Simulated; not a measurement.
In doubt: masses and optical values from hybrid runs of this build are listed as unsure (in some of the runs), which bears on the screening that GW takes from such a start.

HfS2 (P-3m1), computed twice by G0W0.

The structure is trigonal, space group P-3m1 (No. 164). Conventional cell: a = 3.635 Å, b = 3.635 Å, c = 5.850 Å, α = 90.00°, β = 90.00°, γ = 120.00°. Nearest to Hf lie 6 S at 2.55 Å. Nearest to S lie 3 Hf at 2.55 Å. Farther neighbours and most contacts between anions are not listed.

```xyz
3
Lattice="3.6350 0.0000 0.0000 -1.8175 3.1480 0.0000 0.0000 0.0000 5.8500" Properties=species:S:1:pos:R:3 pbc="T T T"
Hf    0.0000    0.0000    0.0000
S     1.8175    1.0493    4.4054
S     0.0000    2.0987    1.4446
```

Geometry: measured lattice cell, ions relaxed with PBE; the structure entry is the Materials Project's. The runs that relaxed it are not among those shown. Spin-orbit coupling is left out unless a run names it.

The first (start HSE06, 6×6×4 mesh, 199 empty bands, screening to 120 eV, PAW set soft_1 files; 1 × NVIDIA H100 80GB HBM3 (shared by 6 runs) with 3 threads of AMD EPYC 7R13 (Zen 3), shared host) gave, on its mesh: starting gap 1.82 eV, G0W0 gap 2.23 eV, RPA ε∞ (mean) 6.43, 73 s.

The second changes start from HSE06 to LDA. What does it give?

It gave: starting gap 0.83 eV, G0W0 gap 1.83 eV, RPA ε∞ (mean) 10.50, 39 s. The G0W0 gap moves by −0.40 eV, −0.99 eV from the start and +0.59 eV from the correction. Σc changes by +0.06 eV at the valence top and −0.18 eV at the conduction bottom, and Σx − Vxc between them by +0.83 eV.

Limits: not at the basis limit; no spin-orbit coupling; coarse k mesh.

[Paths, hosts, dates, memory and timing lines, banners, echoed tables and standing remarks are left out of the program output.]

[Logs are printed without paths, hosts, clocks, repeated set-up lines and the standing remarks that a program may print on its own settings, such as how far it seeks lower states.]

[Runs of the session that timed out or met a known fault of the program may be left out.]

[Cells called generated may have been cut or substituted from an entry of the Crystallography Open Database or the Materials Project.]

[Hosts, paths, dates, database ids (printed as entryN), source tags and the programs' standing remarks are cut or masked in the printed files.]
